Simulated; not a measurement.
# The self-interstitial Li_i (8-fold void) in Li2O (Fm-3m) at charge −1, part 2 of 2

How does the lattice of Li2O (Fm-3m) respond to Li_i (8-fold void) at charge −1, and which states lie at the filling edge? The model is a cell of 81 host atoms with 1 Li put in.

Plane-wave PAW DFT, PBEsol and r2SCAN; relaxation and single points of a defect supercell at fixed charge in a uniform background.

So far: The starting structure; Geometry, PBEsol.

## Step 2: Geometry, PBEsol (continued)

Level of this step: plane-wave PAW DFT, PBEsol; relaxation of all atoms of a defect supercell at fixed charge in a uniform background; PAW set soft_1.

Step by step:

```tsv
step	energy less that of the first step (eV)	largest force component (eV/Å)
1	0.0000	2.1171
2	-1.8161	1.2524
3	-2.6008	0.1275
4	-2.5973	0.2389
5	-2.6263	0.0256
6	-2.6279	0.0250
7	-2.6279	0.0306
8	-2.6288	0.0103
9	-2.6293	0.0118
```

Relaxation steps 4, 7 were tried and not accepted.

The atoms that moved most (Å, from the sites as typed, ahead of the random displacement, the mean shift of all atoms taken out):

```tsv
atom	dx	dy	dz	length
Li8	0.090	-0.087	0.083	0.150
Li22	-0.088	-0.086	0.082	0.148
Li79	0.090	-0.081	-0.084	0.147
Li26	-0.084	-0.081	-0.083	0.143
Li53	-0.085	0.090	0.071	0.143
Li20	0.081	0.082	-0.081	0.141
Li25	0.081	0.082	0.080	0.140
Li16	-0.083	0.086	-0.073	0.140
```

The largest force component ends at 0.0118 eV/Å, within the tolerance of 0.02 eV/Å. The energy fell by 2.63 eV, counted from the randomly displaced start.

Neighbours of Li82 at the end:

```tsv
atom	distance (Å)
Li8	2.117
Li22	2.119
Li26	2.122
Li79	2.123
Li25	2.126
Li53	2.131
Li20	2.135
Li16	2.137
O9	2.164
O3	2.175
O54	2.179
O48	2.196
O36	2.196
```

## Step 3: Single point

The relaxed structure is kept and the sampling changed to a 2×2×2 shifted mesh. This run also reports how far each state near the gap is spread, and the spin density at the nuclei.

The sampling is now a 2×2×2 shifted mesh.

qm1_M2.point/input.yaml

```yaml
crystal:
  checkpoint: "../qm1_M2.relax.run"
  host: checkpoint
total_charge: -1
basis:
  ecutwfc: 420
  xc_grid: 2
hamiltonian:
  xc: pbesol
  pseudopotentials: { kind: paw, paw: { folder: soft_1 }, xc_functional: pbe }
kpoints:
  mp_grid: { grid: [2, 2, 2], shift: [0.5, 0.5, 0.5] }
magnetization:
  spin_polarized: true
  initial_magnetization: 2
  spin_locking: { lock_magnetization: hard }
scf:
  occupations: { method: fermi_dirac, width: 0.01 }
  max_iter: 60
output:
  forces: true
  eigenvalues: true
  charged_corrections:
    epsilon: 2.94
    static_epsilon: 7.44
    defect_position: [0.166667, 0.833333, 0.833333]
  eigenstates: { localisation: true }
  populations: true
  efg: {}
checkpoint:
  read: "../qm1_M2.relax.run"
  write: "../qm1_M2.point.run"
  compress: false
  write_wavefunctions: false
  write_every: 100000
```

The run is started by

```
$ dft run input.yaml --threads 4 --pin off --max-ram 7536MiB --backend cpu --events-out ev --progress --plain --runs-dir out
```

Numbers of over 12 decimals in the logs are rounded to 6 here.

The log of the run:

```text
[...]
crystal.checkpoint: the structure is that of <dir>, a `relax` run, at its step 9: its result, under pbesol at a charge of -1 e; 82 atoms read, 0 with a starting moment; crystal.structure_sha256 for this input is
[...]
Crystal: 82 atoms, lattice volume = 647.690 Å³
Basis set: ecut = 420 eV, 12627 PW (Γ), exchange–correlation on 144×144×144 points (8 copies of the dense FFT grid, shifted against one another)
Bands: 247, of which v1, the nominal top of the filled ones, is band 164 counted from 1 (163 counted from 0)
Symmetry: 1 space group operations
[...]
k-points: 4 of 8 (time reversal used)
[...]
Stability of the state it starts from, as read at its close in the collinear treatment: not read negative (Ritz values of 1 − χ₀K, real part plus size of imaginary part, from 1.1 to 1.3, by its mixing steps under no symmetry); [...]
Starting moments: Σ|m| = 2 μB on 82 of 82 sites; this step starts from the density that it was given
[...]
iter 1 solved again at ethr=2.79e-5 eV; its pass at ethr=3.10e-3 eV (dr2=9.16e-2 eV) is discarded
[...]
SCF iter  10: F=-26377.897654 eV  HF=-26377.897654 eV  |F-HF|=1.76e-9  |Δ(HF+E_count)|=   2.96e-9  Δρ=4.07e-7 (↑3.63e-7 ↓4.07e-7)  dr2=2.74e-9  dr2_m=1.03e-10  M=2.000 μB ∫|m|=2.228 μB  ethr=7.52e-12  ⟨swp⟩=2.0  Hψ=2880  notcnv=0
SCF 1 converged in 10 iterations: F = -26377.897654 eV  dr2 = 2.74e-9
[...]
SCF converged after 10 iterations
[...]
Magnetization: 2.0000 μB (165.0000 up, 163.0000 down)
Absolute magnetization: 2.2365 μB (∫|ρ↑−ρ↓|, with the PAW one-centre terms)
[...]
Per-site moments (μB) at R_I (Å): [(0.00607152, 0.811062), (0.0073719, 0.814230), (-0.00214761, 0.812937), [... 79 left out ...]
Free energy (F): -26377.897654 eV
[...]
Internal energy: -26377.894519 eV  (E = F + TS)
E sigma→0 (E₀):  -26377.896087 eV
Entropy (-TS):   -0.003135 eV (-0.038 meV/atom)
Fermi energy:    8.416426 (↑ 8.588724, ↓ 5.587016) eV
[...]
--- Forces (eV/Å), atoms counted from 1 ---
  atom   1  Li    -0.02985163    -0.00237725     0.06237656
  atom   2  Li     0.02739019    -0.00386329    -0.00508365
  atom   3  O      0.07403325    -0.10353600    -0.01030611
  [... 4 atoms left out ...]
  atom   8  Li    -0.02144485     0.01803056     0.02809669
  [... 7 atoms left out ...]
  atom  16  Li     0.01540967    -0.01308933    -0.07056830
  [... 3 atoms left out ...]
  atom  20  Li    -0.01472102     0.01490653    -0.02515877
  [... 1 atom left out ...]
  atom  22  Li     0.01463782     0.02442235     0.02493908
  [... 2 atoms left out ...]
  atom  25  Li    -0.00969774     0.01296229     0.03069460
  atom  26  Li     0.01579790     0.01543261    -0.04594946
  [... 26 atoms left out ...]
  atom  53  Li     0.01871694    -0.01567618     0.06583569
  [... 25 atoms left out ...]
  atom  79  Li    -0.03499428    -0.00000466    -0.03392880
  [... 2 atoms left out ...]
  atom  82  Li    -0.00759297     0.03374722    -0.01540343
  max |Σ_I F_I| component: 1.33e-6 eV/Å
--- PAW observables at the nuclei: V_zz in 10²¹ V/m², potentials from the cell's mean, atoms counted from 1 ---
  [... 4 lines on atoms farther from the defect left out ...]
  atom   3  O  V_zz =    +0.808157   η = 0.1654   by run symmetry: allowed
            electrostatic potential = -618.851293 V   contact ρ = 2145.776479 e/Å³   contact ρ_s (e/Å³): all electrons +0.502704, valence +0.481969
  [... 8 lines on atoms farther from the defect left out ...]
  atom   8  Li V_zz =    -0.033437   η = 0.2551   by run symmetry: allowed
[...]
atom  16  Li V_zz =    -0.035256   η = 0.1013   by run symmetry: allowed
[...]
atom  20  Li V_zz =    -0.032242   η = 0.1056   by run symmetry: allowed
[...]
atom  22  Li V_zz =    -0.031856   η = 0.1292   by run symmetry: allowed
[...]
atom  25  Li V_zz =    -0.030185   η = 0.1617   by run symmetry: allowed
[...]
atom  26  Li V_zz =    -0.030170   η = 0.0572   by run symmetry: allowed
[...]
atom  53  Li V_zz =    -0.035683   η = 0.1535   by run symmetry: allowed
[...]
atom  79  Li V_zz =    -0.033650   η = 0.2143   by run symmetry: allowed
[...]
atom  82  Li V_zz =    +0.017624   η = 0.1882   by run symmetry: allowed
[...]
--- Charged-cell corrections in eV (Makov–Payne, q = -1.000 e, ε = 2.940 of the electrons, 7.440 with the ions) ---
[...]
E_corr1          = +0.817507  (monopole, q²α_M/2εL)
  F Makov-Payne    = n/a  (the rows are of the electrons' constant alone; dft place-levels tells what screens the charge)
[...]
--- Band table (eV; the first three rows and the last of 8) ---
[...]
[... further k-points left out ...]
--- Löwdin populations: 82 sites ---
  site symbol       q [e]    m [muB]
     0     Li      2.2921     0.0137
     1     Li      2.2959     0.0177
     2      O      7.2620    -0.0017
  [... 4 atoms left out ...]
     7     Li      2.2979     0.0180
  [... 7 atoms left out ...]
    15     Li      2.2970     0.0172
  [... 3 atoms left out ...]
    19     Li      2.2959     0.0160
  [... 1 atom left out ...]
    21     Li      2.2970     0.0171
  [... 2 atoms left out ...]
    24     Li      2.2990     0.0196
    25     Li      2.2994     0.0199
  [... 26 atoms left out ...]
    52     Li      2.2973     0.0175
  [... 25 atoms left out ...]
    78     Li      2.2974     0.0174
  [... 2 atoms left out ...]
    81     Li      2.3241     0.0260
  spilling = 0.016669 (of n_electrons = 328.000000)
```

The job ended after 2.2 min (4 threads of Arm Neoverse V2, shared host; peak memory 3.5 GiB).

In the SCF lines HF is the Harris–Foulkes energy and dr2 the Hartree energy of the density residual, in eV; the loop may stop once dr2 is under the threshold and the program's other checks hold. Hψ counts applications of the Hamiltonian.

Under PBEsol at a 2×2×2 shifted mesh the largest force component on this structure is 0.17 eV/Å, so it isn't at rest in these settings.

States next to the filling edge at the first k-point, on the run's own zero (eigenstates.tsv). The participation number counts the atoms that a state is spread over, of 82; bands count from 0.

```tsv
spin	band	energy (eV)	occupation	participation	largest share on	share
down	157	2.656	1.00	23.5	O42	0.06
down	158	2.717	1.00	35.4	O15	0.04
down	159	2.726	1.00	32.8	O15	0.05
down	160	2.731	1.00	31.0	O69	0.06
down	161	2.930	1.00	32.2	O69	0.05
down	162	2.931	1.00	32.4	O69	0.05
down	163	8.586	0.00	75.0	Li44	0.02
down	164	8.598	0.00	69.3	Li61	0.02
down	165	8.636	0.00	73.1	Li11	0.02
down	166	8.794	0.00	73.3	Li29	0.02
down	167	9.136	0.00	75.8	Li43	0.02
up	161	2.930	1.00	32.2	O69	0.05
up	162	2.932	1.00	32.4	O69	0.05
up	163	8.238	1.00	74.1	Li44	0.02
up	164	8.248	1.00	64.5	Li61	0.02
up	165	8.355	1.00	70.7	Li49	0.02
up	166	8.514	1.00	73.0	Li19	0.02
up	167	8.806	0.00	73.8	Li43	0.02
up	168	8.872	0.00	75.4	Li64	0.02
up	169	8.965	0.00	70.3	Li59	0.02
up	170	9.213	0.00	76.3	Li13	0.02
up	171	9.266	0.00	75.3	O51	0.02
```

Löwdin populations of the atoms near the centre, and their excess over far atoms of the same element, which can also hold differences between inequivalent host sites (the log counts sites from 0):

```tsv
atom	distance from the centre (Å)	electrons	excess
Li82	0.02	2.324	0.032
Li20	2.12	2.296	0.004
Li16	2.12	2.297	0.005
Li25	2.12	2.299	0.007
Li53	2.13	2.297	0.006
Li26	2.13	2.299	0.008
Li79	2.13	2.297	0.006
Li8	2.13	2.298	0.006
```

The atoms' spheres hold 0.27 of the 2 μB, none over 0.01 μB.

Isotropic hyperfine couplings from the contact spin densities (Fermi contact term with core polarisation, no dipolar part), the largest:

```tsv
atom	isotope	distance from the centre (Å)	contact spin density (e/Å³)	A (MHz)
O9	17O	2.18	0.504	-22.6
O3	17O	2.18	0.503	-22.6
O54	17O	2.18	0.488	-21.9
O48	17O	2.18	0.468	-21.0
O78	17O	5.11	0.465	-20.9
O42	17O	5.11	0.463	-20.8
O66	17O	5.12	0.462	-20.7
O72	17O	5.12	0.452	-20.3
O36	17O	2.21	0.451	-20.2
O69	17O	6.86	0.444	-19.9
```

## Step 4: Single point, r2SCAN

r2SCAN on the same structure is run to see how far the result rests on the functional, though not on the errors that semilocal functionals share; the sampling changes too, to one point at (¼, ¼, ¼), so differences hold both changes.

The sampling is now one point at (¼, ¼, ¼).

qm1_M2.r2scan/input.yaml

```yaml
crystal:
  checkpoint: "../qm1_M2.relax.run"
  host: checkpoint
total_charge: -1
basis:
  ecutwfc: 500
  xc_grid: 2
hamiltonian:
  xc: r2scan
  pseudopotentials: { kind: paw, paw: { folder: soft_1 } }
kpoints:
  mp_grid: { grid: [1, 1, 1], shift: [0.25, 0.25, 0.25] }
magnetization:
  spin_polarized: true
  initial_magnetization: 2
  spin_locking: { lock_magnetization: hard }
scf:
  occupations: { method: fermi_dirac, width: 0.01 }
  max_iter: 60
output:
  forces: true
  eigenvalues: true
  charged_corrections:
    epsilon: 2.94
    static_epsilon: 7.44
    defect_position: [0.166667, 0.833333, 0.833333]
checkpoint:
  write: "../qm1_M2.r2scan.run"
  compress: false
  write_wavefunctions: false
  write_every: 100000
```

The log of the run:

```text
[...]
Warning: This run holds its total moment fixed (magnetization.spin_locking.lock_magnetization: hard) and mixes its density by anderson or broyden (scf.mixing.algorithm, typed or taken by auto). [...]
[...]
Crystal: 82 atoms, lattice volume = 647.690 Å³
Basis set: ecut = 500 eV, 16457 PW (Γ), exchange–correlation on 144×144×144 points (8 copies of the dense FFT grid, shifted against one another)
Bands: 247, of which v1, the nominal top of the filled ones, is band 164 counted from 1 (163 counted from 0)
Symmetry: 1 space group operations
[...]
k-points: 1
[...]
Starting moments: Σ|m| = 2 μB on 82 of 82 sites
[...]
atom   1  Li    -0.00737853     0.02946095     0.00759276
  atom   2  Li     0.02236178    -0.02634618    -0.02297086
  atom   3  O     -0.01545779     0.06710067     0.02672933
  [... 4 atoms left out ...]
  atom   8  Li    -0.00132251    -0.01906459    -0.03131513
  [... 7 atoms left out ...]
  atom  16  Li    -0.03553767     0.01351270     0.07891864
  [... 3 atoms left out ...]
  atom  20  Li    -0.00059205    -0.01717433     0.03216611
  [... 1 atom left out ...]
  atom  22  Li     0.02591736    -0.00587747    -0.04242050
  [... 2 atoms left out ...]
  atom  25  Li    -0.02165378    -0.00706179    -0.03678276
  atom  26  Li     0.00861352     0.01616649     0.03566711
  [... 26 atoms left out ...]
  atom  53  Li    -0.01135573     0.03300395    -0.08565524
  [... 25 atoms left out ...]
  atom  79  Li     0.00884928    -0.01255145     0.02956990
  [... 2 atoms left out ...]
  atom  82  Li    -0.00468214     0.01951093    -0.00940254
  max |Σ_I F_I| component: 1.32e-2 eV/Å
[...]
E_corr1          = +0.817507  (monopole, q²α_M/2εL)
[...]
--- Band table (eV) ---
[...]
[key lines of the parts left out:]
SCF converged after 19 iterations
Magnetization: 2.0000 μB (165.0000 up, 163.0000 down)
Free energy (F): -26711.033552 eV
Fermi energy:    8.824298 (↑ 8.824298, ↓ 5.872699) eV
```

Wall time 67 s (4 threads); peak memory 2.5 GiB; 4.4 min of CPU time.

Under r2SCAN at one point at (¼, ¼, ¼) the largest force component on this structure is 0.19 eV/Å, so it isn't at rest in these settings. Filled and empty levels lie 0.19 eV apart, against 0.08 eV under PBEsol at the same k-points.

The atoms' spheres hold 0.39 of the 2 μB, none over 0.01 μB.

From the caveats of place-levels on the PBEsol run of this state at a 2×2×2 shifted mesh, each cut to its opening words:

- charge −1 (2 μB): it parts from the run at its places by a charge that spreads by about 3.8 Å along one vector (1.4 Å or more is wide), by its potential at epsilon 2.94, taken [...]
- charge −1 (2 μB): its alignment with the host at atomic sites is doubtful: the mean over the far sites moves by -0.0733 eV from their farther parts to their nearer, more than [...]
- charge −1 (2 μB): the host's ions (past the first shell or, of a walk that freed a part, those that it held) aren't shown at rest: they stand up to 0.042 Å off their sites, 1.41 [...]
- charge −1 (2 μB): its displacements don't fall off away from the defect: farther atoms stand 0.019 Å off the host's places
- charge −1 (2 μB): its moments are held at its close (magnetization.spin_locking), by a field of 0.172 eV a Bohr magneton, and its energy and levels are of the state that this [...]

## Step 5: Results

```json
{
 "charge": "−1",
 "total moment": "2.00 μB, locked in the input",
 "energy over the lowest state of this charge, uncorrected": "0.20 eV",
 "energy gained in the first finished relaxation of this state as set up": "2.63 eV, from the start as set up",
 "largest displacement from the places given at the start (PBEsol)": "0.15 Å",
 "neighbours of Li82 (PBEsol)": "Li 2.12, Li 2.12, Li 2.12, Li 2.12, Li 2.13, Li 2.13, Li 2.14, Li 2.14, O 2.16, O 2.18, O 2.18 Å",
 "states at the filling edge": "filled in part"
}
```

In words: At charge −1 the cell relaxes by 2.63 eV from its start (a figure that depends in part on that start) in its first finished relaxation; after the last one (PBEsol) atoms stand up to 0.15 Å from the places given at the start. place-levels (PBEsol) holds charge −1 at 0 μB (lowest) and 2 μB (0.20 eV over the lowest), and puts (0/−1) at 5.06 eV (with band filling) above the valence top, with a gap of 4.88 eV. Another run of this charge, with another spin or start, lies 0.20 eV lower under PBEsol at a 2×2×2 shifted mesh, so this is not the ground state. The energy fell by 2.629 eV from the randomly displaced start; against the sites as typed, Li8 ends farthest off, by 0.15 Å, once the mean shift is taken out. Under PBEsol at a 2×2×2 shifted mesh the largest force component on this structure is 0.17 eV/Å, so it isn't at rest in these settings. Under PBEsol at a 2×2×2 shifted mesh, some levels at the filling edge are filled in part, under a smearing of 0.01 eV. Under PBEsol the spin or a carrier reads as spread out; as far as it is, those hyperfine couplings shrink as the cell grows and aren't those of a centre alone. Under r2SCAN at one point at (¼, ¼, ¼), the place-levels run that reads this state adds a band-filling term of -0.37 eV, which it does where it finds carriers beyond a band edge of the host. Limits: PBEsol makes the gap too small and tends to spread out bound carriers; force components of up to 0.17 eV/Å remain in a run at the final settings.

[Logs are printed without paths, hosts, clocks, repeated set-up lines and the standing remarks that a program may print on its own settings, such as how far it seeks lower states.]

[Hosts, paths, dates, database ids (printed as entryN), source tags and the programs' standing remarks are cut or masked in the printed files.]

[A defect's name tells the site on which it was built; relaxed atoms can leave that site.]

[For some hosts the program warned that the k-mesh of the response run may be too coarse for force constants and the static dielectric constant; such warnings are not shown here.]
